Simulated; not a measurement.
## MoS2 (P6_3/mmc): phonons against volume

Which modes of MoS2 drive its thermal expansion?

Program: an electronic-structure code. Level of theory: DFT LDA, scalar-relativistic, plane waves, PAW; PAW set soft_1. Results are calculated unless marked as measured.

**Measured values to reproduce.**

“Pressure coefficients for direct optical transitions in MoS2, MoSe2, WS2, and WSe2 crystals and semiconductor to metal transitions” (2016, pmc:4877596) quotes from earlier work for MoS2, 2H (literature value): lattice constant c (c, literature experiment) 12.32 Å [literature value; a second literature value of 12.30 is listed beside it].

The database entry behind the starting cell differs from later determinations by our own check (about 0.3 % long), so it need not match the best structure at ambient conditions.

## (1) The structure

The structure is hexagonal, space group P6_3/mmc (No. 194). Conventional cell: a = 3.169 Å, b = 3.169 Å, c = 12.324 Å, α = 90.00°, β = 90.00°, γ = 120.00°. Mo has 6 S at 2.41 Å nearest. S has 3 Mo at 2.41 Å nearest. Farther neighbours and most contacts between anions are not listed.

## (2) Probe on a coarse mesh

Before spending time, one coarse run tells the gap and the pressure of the starting cell.

The input, input.yaml:

```yaml
crystal:
  lattice:
    - [3.169, 0.0, 0.0]
    - [-1.5845, 2.7444345046, 0.0]
    - [0.0, 0.0, 12.324]
  atoms:
    - { symbol: Mo, position: [0.3333333333, 0.6666666667, 0.25] }
    - { symbol: Mo, position: [0.6666666667, 0.3333333333, 0.75] }
    - { symbol: S, position: [0.3333333333, 0.6666666667, 0.623] }
    - { symbol: S, position: [0.6666666667, 0.3333333333, 0.123] }
    - { symbol: S, position: [0.3333333333, 0.6666666667, 0.877] }
    - { symbol: S, position: [0.6666666667, 0.3333333333, 0.377] }
kpoints:
  mp_grid: { grid: [6, 6, 2] }
hamiltonian:
  xc: lda
  pseudopotentials: { kind: paw, paw: { folder: soft_1 }, xc_functional: pbe }
scf:
  occupations: { method: gaussian, width: 0.1 }
  lower_state_search: "off"
output:
  forces: true
  stress: true
  eigenvalues: true
```

The run is started by

```console
$ dft run input.yaml --threads 18 --pin off --max-ram 92160MiB --backend cuda --events-out ev --progress --plain --runs-dir out
```

Numbers of over 12 decimals in the logs are rounded to 6 here.

Log:

```text
Engine: dft, aarch64-unknown-linux-gnu
Pseudopotentials: kind: paw
Pseudopotential: Mo, paw, valence charge 14, recommended cutoff 420 eV (normal), soft_1/Mo.paw
Pseudopotential: S, paw, valence charge 6, recommended cutoff 420 eV (normal), soft_1/S.paw
Functional definition: SPW92
  exchange = slater_x
  correlation = pw_c
device memory: the entry about to start is reckoned to put 1.4 GiB on a device that reports 182.5 GiB free
GPU FFT provider: cuFFT
GPU libraries: cuBLAS 13.8.1, cuFFT 12.4.0, cuSOLVER 12.3.2
GPU matrix products: emulated (plane waves: as basis.precision tells), large ones in fixed point in workspaces of 1.00 GiB
Crystal: 6 atoms, lattice volume = 107.183 Å³
Basis set: ecut = 420 eV, 2081 PW (Γ)
Bands: 32, of which v1, the nominal top of the filled ones, is band 26 counted from 1 (25 counted from 0)
Symmetry: 24 space group operations
Space group: P63/mmc (ITA 194), of the structure as read, at distance tolerance 4.8e-5 Å
k-points: 14 of 72
Non-local potential: Mo, projectors of the file, l = 0: 3, l = 1: 2, l = 2: 2, l = 3: 1
Non-local potential: S, projectors of the file, l = 0: 2, l = 1: 2, l = 2: 1
PAW form: soft (Blöchl's): semilocal exchange-correlation on the pseudo side does not see the compensation charge
PAW frozen core: Mo, regenerated for the run's functional, and the local potential with it (the file was generated under x = pbe(κ = 0.804, μ = 0.219515), c = pbe(β = 0.066725))
PAW frozen core: S, regenerated for the run's functional, and the local potential with it (the file was generated under x = pbe(κ = 0.804, μ = 0.219515), c = pbe(β = 0.066725))
PAW one-centre angular grid: Mo, 590 points (default); XC on 64 Gauss nodes
PAW one-centre angular grid: S, 110 points (default); XC on 64 Gauss nodes
Initial density: superposition of atomic densities (chi_scale 0.1, normalization cell, long waves kept (reshape's long-wave potential 0.07 eV rms))
Initial wavefunctions: pseudopotential atomic-orbital guess
GPU buffer pool allocated for 51840 grid points (all kernels)
GPU transforms: local potential and band sums: pruned to the plane-wave sphere, on 24×24×90
Functional: x = slater, c = lda
SCF iter   1: F=—  HF=-13171.443107 eV  |F-HF|=—  |Δ(HF+E_count)|=         —  Δρ=6.03e-2  dr2=4.91e0  ethr=3.10e-3  ⟨swp⟩=7.6  Hψ=2271  notcnv=0
preconditioner: auto → Resta (q_TF=auto, 2.418 Å⁻¹)  ε∞=8.0  [insulator: Δε(μ)=0.722 eV  Ē_g=8.131 eV  σ=0.100 eV  W_gap=1.00  n_scr=26 (ndim 8)  ℏωp=21.5 eV  f_vac=0.001  D(μ)=0.00/eV (n_scr^D=0)  ε∞_Penn≈8.0]
SCF iter   2: F=—  HF=-13170.182421 eV  |F-HF|=—  |Δ(HF+E_count)|=    1.26e0  Δρ=3.06e-2  dr2=1.26e0  ethr=3.10e-3  ⟨swp⟩=2.4  Hψ=841  notcnv=0
SCF iter   3: F=—  HF=-13169.765190 eV  |F-HF|=—  |Δ(HF+E_count)|=   4.17e-1  Δρ=5.01e-3  dr2=4.52e-2  ethr=2.42e-3  ⟨swp⟩=2.6  Hψ=757  notcnv=0
SCF iter   4: F=—  HF=-13169.754782 eV  |F-HF|=—  |Δ(HF+E_count)|=   1.04e-2  Δρ=1.08e-3  dr2=1.39e-3  ethr=8.69e-5  ⟨swp⟩=2.1  Hψ=752  notcnv=0
SCF iter   5: F=—  HF=-13169.755185 eV  |F-HF|=—  |Δ(HF+E_count)|=   4.03e-4  Δρ=2.77e-4  dr2=1.66e-4  ethr=2.66e-6  ⟨swp⟩=2.4  Hψ=754  notcnv=0
SCF iter   6: F=—  HF=-13169.755223 eV  |F-HF|=—  |Δ(HF+E_count)|=   3.81e-5  Δρ=6.05e-5  dr2=5.80e-6  ethr=3.19e-7  ⟨swp⟩=2.1  Hψ=661  notcnv=0
SCF iter   7: F=—  HF=-13169.755263 eV  |F-HF|=—  |Δ(HF+E_count)|=   4.02e-5  Δρ=1.72e-5  dr2=6.56e-7  ethr=1.12e-8  ⟨swp⟩=3.1  Hψ=874  notcnv=0
SCF iter   8: F=-13169.755263 eV  HF=-13169.755263 eV  |F-HF|=1.89e-9  |Δ(HF+E_count)|=   6.36e-8  Δρ=3.77e-6  dr2=1.59e-8  ethr=1.92e-10  ⟨swp⟩=7.4  Hψ=2121  notcnv=0
SCF 1 converged in 8 iterations: F = -13169.755263 eV  dr2 = 1.59e-8
  greatest PAW one-centre occupation: 0.998 electrons in one spin orbital (limit 2), on the Mo atom at site 1 (counted from 0), in its partial waves of l = 0
SCF converged after 8 iterations
Free energy (F): -13169.755263 eV
Harris-Foulkes:  -13169.755263 eV  (|F-HF|=1.89e-9)
Internal energy: -13169.755263 eV  (E = F + TS)
E sigma→0 (E₀):  -13169.755263 eV
Fermi energy:    11.058774 eV
--- Per-component energies (eV) ---
  E_band       = -323.064640
  E_kinetic    = 1269.214501
  E_local      = -3931.219134  (includes V_loc(G=0)·N_el)
  E_nonlocal   = 448.243307
  E_hartree    = 1514.208287
  E_xc         = -703.825739
  E_vxc        = -771.292079  (∫ρ·V_xc dr)
  E_paw        = -8506.718540  (= ΣΔE_a)
  E_vpaw       = -366.430468  (= ΣTr[D̂ρ^β])
  E_aug_tail   = 0.000079  (compensation charges beyond the density's cutoff)
  E_ewald      = -3261.216446
  E_core_change = 1.558422  (= ΣΔE_core)
  E_smearing   = -0.000000  (= −TS)
  E_closure    = -0.000000  (closes the sum)
  Σ components = -13169.755263   (vs F -13169.755263, Δ=0.00e0)
--- Forces (eV/Å), atoms counted from 1 ---
  atom   1  Mo    -0.00000000    -0.00000000     0.00000000
  atom   2  Mo     0.00000000     0.00000000     0.00000000
  atom   3  S     -0.00000000     0.00000000     0.47584914
  atom   4  S      0.00000000    -0.00000000     0.47584914
  atom   5  S     -0.00000000     0.00000000    -0.47584914
  atom   6  S      0.00000000    -0.00000000    -0.47584914
  max |Σ_I F_I| component: 1.50e-17 eV/Å
--- Stress (GPa, compression-positive) ---
       -5.824111       0.000000       0.000000
        0.000000      -5.824111      -0.000000
        0.000000      -0.000000      -5.358597
  P = ⅓ Tr σ = -5.6689 GPa (-56.689 kbar)
--- Band table (eV; the first three rows and the last of 14) ---
  k-point 0: bands = [... 22 lower, 8.5226, 9.4593, 9.5018, 10.6631, 12.7417, 12.7417, 12.7694, 12.7694, ... 2 higher]
  k-point 1: bands = [... 22 lower, 8.4993, 8.4993, 10.3941, 10.3941, 12.7471, 12.7471, 12.7471, 12.7471, ... 2 higher]
  k-point 2: bands = [... 22 lower, 8.5980, 9.4368, 9.5295, 9.8814, 12.1043, 12.4714, 12.5010, 12.7002, ... 2 higher]
  k-point 13: bands = [... 22 lower, 7.8083, 7.8083, 9.9354, 9.9354, 11.6814, 11.6814, 12.8847, 12.8847, ... 2 higher]
```

Run time: 1.4 s. Hardware: 1 × NVIDIA GB200 with 18 threads of Arm Neoverse V2, shared host; peak memory 1.1 GiB; 2.2 s of CPU time.

The column dr2 measures how far the density is from self-consistency, as an energy; F and HF (Harris–Foulkes) agree once it is small.

A gap read on the k-mesh alone can miss the band edges.

This step gave:

```yaml
pressure: -5.669 GPa
gap_on_the_k_mesh: 0.8128 eV
volume_per_atom: 17.86 Å³/atom
```

Force by atom:

```
atom  x (eV/Å)  y (eV/Å)  z (eV/Å)   size
 Mo1     0.000     0.000     0.000  0.000
 Mo2     0.000     0.000     0.000  0.000
  S3     0.000     0.000     0.476  0.476
  S4     0.000     0.000     0.476  0.476
  S5     0.000     0.000    -0.476  0.476
  S6     0.000     0.000    -0.476  0.476
```

The start is under -5.7 GPa at this level and looks like an insulator or semiconductor on this mesh.

## (3) Finding the static equilibrium

Phonons are second derivatives about a minimum, so cell and atoms are relaxed first, inside the symmetry of the start.

Edit input.yaml of step 2 so:

```diff
@@ -13,3 +13,3 @@
 kpoints:
-  mp_grid: { grid: [6, 6, 2] }
+  mp_grid: { grid: [12, 12, 4] }
 hamiltonian:
@@ -18,3 +18,3 @@
 scf:
-  occupations: { method: gaussian, width: 0.1 }
+  occupations: { method: gaussian, width: 0.02 }
   lower_state_search: "off"
@@ -24 +24,6 @@
   eigenvalues: true
+relax:
+  adjacent_minimum: "off"
+  f_tol: 0.005
+  max_steps: 80
+  cell: { stress_tol: 0.05 }
```

Log:

```text
[...]
Crystal: 6 atoms, lattice volume = 107.183 Å³
Basis set: ecut = 420 eV, 2081 PW (Γ)
Bands: 32, of which v1, the nominal top of the filled ones, is band 26 counted from 1 (25 counted from 0)
Symmetry: 24 space group operations
[...]
k-points: 57 of 576
[...]
SCF iter   1: F=—  HF=-13171.445554 eV  |F-HF|=—  |Δ(HF+E_count)|=         —  Δρ=6.04e-2  dr2=4.93e0  ethr=3.10e-3  ⟨swp⟩=8.9  Hψ=9949  notcnv=0
[...]
SCF iter   2: F=—  HF=-13170.182497 eV  |F-HF|=—  |Δ(HF+E_count)|=    1.26e0  Δρ=3.08e-2  dr2=1.28e0  ethr=3.10e-3  ⟨swp⟩=2.5  Hψ=3414  notcnv=0  defer=56
[...]
SCF iter   8: F=-13169.755878 eV  HF=-13169.755878 eV  |F-HF|=1.27e-9  |Δ(HF+E_count)|=   4.73e-5  Δρ=2.92e-6  dr2=1.16e-8  ethr=1.92e-10  ⟨swp⟩=9.5  Hψ=8621  notcnv=0
SCF 1 converged in 8 iterations: F = -13169.755878 eV  dr2 = 1.16e-8
[...]
relax step   1: F+E_penalty+E_count = -13169.75587849 eV  Δ(F+E_penalty+E_count) = +0.000e0 eV  max|allowed force component| = 4.799e-1 eV/Å  Δτ_max = 0.0000 Å  P = -5.666 GPa  Ω = 107.183 Å³  (8 SCF iters, dr2 threshold 1.00e-7 eV, accepted)
[...]
Crystal: 6 atoms, lattice volume = 97.935 Å³
Basis set: ecut = 420 eV, 1889 PW (Γ)
[...]
iter 1 solved again at ethr=3.27e-4 eV; its pass at ethr=3.10e-3 eV (dr2=1.70e-1 eV) is discarded
[...]
SCF iter   2: F=—  HF=-13169.777931 eV  |F-HF|=—  |Δ(HF+E_count)|=   2.86e-2  Δρ=3.97e-3  dr2=5.36e-2  ethr=3.27e-4  ⟨swp⟩=2.0  Hψ=2170  notcnv=0
[...]
SCF iter   7: F=-13169.767070 eV  HF=-13169.767070 eV  |F-HF|=1.04e-7  |Δ(HF+E_count)|=   4.81e-7  Δρ=7.51e-6  dr2=1.37e-7  ethr=1.15e-9  ⟨swp⟩=7.3  Hψ=8330  notcnv=0
SCF 2 converged in 7 iterations: F = -13169.767070 eV  dr2 = 1.37e-7
relax step   2: F+E_penalty+E_count = -13169.76706968 eV  Δ(F+E_penalty+E_count) = -1.119e-2 eV  max|allowed force component| = 1.460e-1 eV/Å  Δτ_max = 0.0546 Å  P = +3.348 GPa  Ω = 97.935 Å³  energy of the carried Pulay correction = +2.184e-3 eV  (7 SCF iters, dr2 threshold 6.00e-7 eV, accepted)
[...]
Crystal: 6 atoms, lattice volume = 102.832 Å³
[...]
SCF 3 converged in 7 iterations: F = -13169.831193 eV  dr2 = 8.85e-8
relax step   3: F+E_penalty+E_count = -13169.83119317 eV  Δ(F+E_penalty+E_count) = -6.412e-2 eV  max|allowed force component| = 4.564e-2 eV/Å  Δτ_max = 0.0435 Å  P = -0.488 GPa  Ω = 102.832 Å³  energy of the carried Pulay correction = +1.004e-3 eV  (7 SCF iters, dr2 threshold 6.00e-7 eV, accepted)
[...]
relax step   4: F+E_penalty+E_count = -13169.83254400 eV  Δ(F+E_penalty+E_count) = -1.351e-3 eV  max|allowed force component| = 2.368e-2 eV/Å  Δτ_max = 0.0103 Å  P = -0.164 GPa  Ω = 102.026 Å³  energy of the carried Pulay correction = +1.194e-3 eV  (6 SCF iters, dr2 threshold 6.00e-7 eV, accepted)
[...]
relax step   5: F+E_penalty+E_count = -13169.83262068 eV  Δ(F+E_penalty+E_count) = -7.668e-5 eV  max|allowed force component| = 1.850e-3 eV/Å  Δτ_max = 0.0005 Å  P = -0.003 GPa  Ω = 101.962 Å³  energy of the carried Pulay correction = +1.209e-3 eV  (6 SCF iters, dr2 threshold 1.35e-7 eV, accepted)
[...]
SCF 6 converged in 6 iterations: F = -13169.831501 eV  dr2 = 1.91e-13
relax step   6: F+E_penalty+E_count = -13169.83150082 eV  Δ(F+E_penalty+E_count) = +1.120e-3 eV  max|allowed force component| = 1.742e-3 eV/Å  Δτ_max = 0.0000 Å  P = -0.008 GPa  Ω = 101.962 Å³  stress off target by 1.82e-2 GPa  SCF on the basis re-selected at this cell (its energy is not comparable with the rows above)  (6 SCF iters)
basis re-selected at this cell: Δ(F+E_penalty+E_count) = +1.120e-3 eV, ΔP = -0.004 GPa vs the last step (what re-selecting the basis moved, of the pressure what is left beyond the Pulay correction that the steps carried, after the strain that the cell walked since its last selection, with what the two solves' SCF thresholds leave and, on support functions, any second-order correction that the steps lacked; it is no measure of the basis error at this ecutwfc). The dense FFT grid was sized anew with the basis: this SCF ran on 24×24×81 points, the steps before it on 24×24×90, so part of this shift can come from that change (see relax.cell in the input reference). [rest of the remark cut]
SCF converged after 6 iterations
Free energy (F): -13169.831501 eV
[...]
Internal energy: -13169.831501 eV  (E = F + TS)
E sigma→0 (E₀):  -13169.831501 eV
Fermi energy:    11.902874 eV
[...]
--- Forces (eV/Å), atoms counted from 1 ---
  atom   1  Mo     0.00000000    -0.00000000     0.00000000
  atom   2  Mo     0.00000000     0.00000000     0.00000000
  atom   3  S      0.00000000     0.00000000     0.00174167
  atom   4  S      0.00000000    -0.00000000     0.00174167
  atom   5  S      0.00000000     0.00000000    -0.00174167
  atom   6  S     -0.00000000    -0.00000000    -0.00174167
  max |Σ_I F_I| component: 2.78e-17 eV/Å
--- Stress (GPa, compression-positive) ---
       -0.002219       0.000000       0.000000
        0.000000      -0.002219       0.000000
        0.000000       0.000000      -0.018226
  P = ⅓ Tr σ = -0.0076 GPa (-0.076 kbar)
--- Band table (eV; the first three rows and the last of 57) ---
  k-point 0: bands = [... 22 lower, 9.3277, 10.1358, 10.3945, 11.5388, 13.6725, 13.6725, 13.7039, 13.7039, ... 2 higher]
  k-point 1: bands = [... 22 lower, 9.3194, 9.5287, 10.8574, 11.4694, 13.6726, 13.6726, 13.6910, 13.6910, ... 2 higher]
  k-point 2: bands = [... 22 lower, 9.2995, 9.2995, 11.2493, 11.2493, 13.6768, 13.6768, 13.6768, 13.6768, ... 2 higher]
  k-point 56: bands = [... 22 lower, 8.5432, 8.5432, 10.7272, 10.7272, 12.6163, 12.6163, 13.6963, 13.6963, ... 2 higher]
--- Relaxed structure (5 steps of the walk, 5 accepted, 1 SCFs on fresh bases) ---
  F+E_penalty+E_count = -13169.83150082 eV   max|allowed force component| = 1.742e-3 eV/Å   (the final SCF, on the basis selected at the relaxed cell)
  cell:  # Å, volume = 101.9616 Å³
    - [3.122260, 0, 0]
    - [-1.561130, 2.703957, 0]
    - [0, 0, 12.077242]
  atoms:
    - { symbol: Mo, position: [0.333333, 0.666667, 0.250000] }
    - { symbol: Mo, position: [0.666667, 0.333333, 0.750000] }
    - { symbol: S, position: [0.333333, 0.666667, 0.621304] }
    - { symbol: S, position: [0.666667, 0.333333, 0.121304] }
    - { symbol: S, position: [0.333333, 0.666667, 0.878696] }
    - { symbol: S, position: [0.666667, 0.333333, 0.378696] }
```

The job ended after 4.6 s (1 × NVIDIA GB200 with 18 threads; peak memory 1.2 GiB; 12 s of CPU time).

The steps of the relaxation:

```
step  energy less that of the first step (eV)  largest force component (eV/Å)  pressure (GPa)  volume (Å³)
   1                                   0.0000                          0.4799           -5.67       107.18
   2                                  -0.0112                          0.1460            3.35        97.93
   3                                  -0.0753                          0.0456           -0.49       102.83
   4                                  -0.0767                          0.0237           -0.16       102.03
   5                                  -0.0767                          0.0019            0.00       101.96
  6*                                  -0.0756                          0.0017           -0.01       101.96
```

Relaxation steps marked * repeat the geometry before them on a plane-wave basis chosen anew for their cell, so energy and pressure can jump there.

Forces are held to the 24 operations that the run works with; a distortion that breaks them can't arise in this run.

| conventional cell, symmetrised | before | after | change |
| --- | --- | --- | --- |
| a (Å) | 3.169 | 3.122 | -1.5 % |
| b (Å) | 3.169 | 3.122 | -1.5 % |
| c (Å) | 12.324 | 12.077 | -2.0 % |
| volume (Å³/atom) | 17.86 | 16.99 | -4.9 % |

The atoms that moved most (Å, as changes of fractional coordinates times the final cell):

```
atom     dx     dy      dz  length
  S3  0.000  0.000  -0.020   0.020
  S4  0.000  0.000  -0.020   0.020
  S6  0.000  0.000   0.020   0.020
  S5  0.000  0.000   0.020   0.020
```

The relaxed structure:

```cif
data_structure
_symmetry_space_group_name_H-M 'P 1'
_symmetry_Int_Tables_number 1
_cell_length_a 3.1223
_cell_length_b 3.1223
_cell_length_c 12.0772
_cell_angle_alpha 90.000
_cell_angle_beta 90.000
_cell_angle_gamma 120.000
_cell_volume 101.96
loop_
_atom_site_label
_atom_site_type_symbol
_atom_site_fract_x
_atom_site_fract_y
_atom_site_fract_z
_atom_site_occupancy
Mo1 Mo 0.33333 0.66667 0.25000 1
Mo2 Mo 0.66667 0.33333 0.75000 1
S3 S 0.33333 0.66667 0.62130 1
S4 S 0.66667 0.33333 0.12130 1
S5 S 0.33333 0.66667 0.87870 1
S6 S 0.66667 0.33333 0.37870 1
```

This step gave:

| Property | Result |
| --- | --- |
| pressure | -0.007555 GPa |
| gap on the k-mesh | 0.7290 eV |
| volume per atom | 16.99 Å³/atom |

The relaxation ends with a largest force component of 0.0017 eV/Å and a pressure of -0.01 GPa.

## (4) Tight relaxation

The thresholds are tightened for a last relaxation ahead of the phonons, and where mesh or smearing change with them the cell follows.

input.yaml, the sections that differ from step 3:

```yaml
crystal:
  lattice:
    - [3.1222601964, 0.0, 0.0]
    - [-1.5611300982, 2.7039566473, 0.0]
    - [0.0, 0.0, 12.0772421668]
  atoms:
    - { symbol: Mo, position: [0.3333333333, 0.6666666667, 0.25] }
    - { symbol: Mo, position: [0.6666666667, 0.3333333333, 0.75] }
    - { symbol: S, position: [0.3333333333, 0.6666666667, 0.6213037887] }
    - { symbol: S, position: [0.6666666667, 0.3333333333, 0.1213037887] }
    - { symbol: S, position: [0.3333333333, 0.6666666667, 0.8786962113] }
    - { symbol: S, position: [0.6666666667, 0.3333333333, 0.3786962113] }
scf:
  occupations: { method: fixed }
  lower_state_search: "off"
relax:
  adjacent_minimum: "off"
  f_tol: 0.001
  max_steps: 60
  cell: { stress_tol: 0.01 }
# kpoints, hamiltonian, output: as in step 3
```

Log:

```text
[...]
Crystal: 6 atoms, lattice volume = 101.962 Å³
Basis set: ecut = 420 eV, 1997 PW (Γ)
Bands: 32, of which v1, the nominal top of the filled ones, is band 26 counted from 1 (25 counted from 0)
Symmetry: 24 space group operations
[...]
k-points: 57 of 576
[...]
cell:  # Å, volume = 101.9603 Å³
    - [3.122282, 0.0, 0.0]
    - [-1.561141, 2.703976, 0.0]
    - [0.0, 0.0, 12.076914]
  atoms:
    - { symbol: Mo, position: [0.333333, 0.666667, 0.250000] }
    - { symbol: Mo, position: [0.666667, 0.333333, 0.75] }
    - { symbol: S, position: [0.333333, 0.666667, 0.621308] }
    - { symbol: S, position: [0.666667, 0.333333, 0.121308] }
    - { symbol: S, position: [0.333333, 0.666667, 0.878692] }
    - { symbol: S, position: [0.666667, 0.333333, 0.378692] }
[key lines of the parts left out:]
SCF converged after 10 iterations
Free energy (F): -13169.831501 eV
Fermi energy:    11.539466 eV
P = ⅓ Tr σ = 0.0006 GPa (0.006 kbar)
```

The job ended after 3.5 s (1 × NVIDIA GB200 with 18 threads; peak memory 1.2 GiB).

Little changed from the start: no atom moved by 0.005 Å and no cell edge by 0.1 %.

Numbers from this step:

```
pressure          : 6.36e-4 GPa
gap on the k-mesh : 0.7289 eV
```

The residual pressure is 6.4e-4 GPa, small enough for phonons.

(Part 1 of 4 ends here.)

[Logs are printed without paths, hosts, clocks, repeated set-up lines and the standing remarks that a program may print on its own settings, such as how far it seeks lower states.]

[Hosts, paths, dates, database ids (printed as entryN), source tags and the programs' standing remarks are cut or masked in the printed files.]

[A step with changed settings may run another functional than the one named; its input shows which.]

[Of the runs on displaced cells, only some may be shown.]
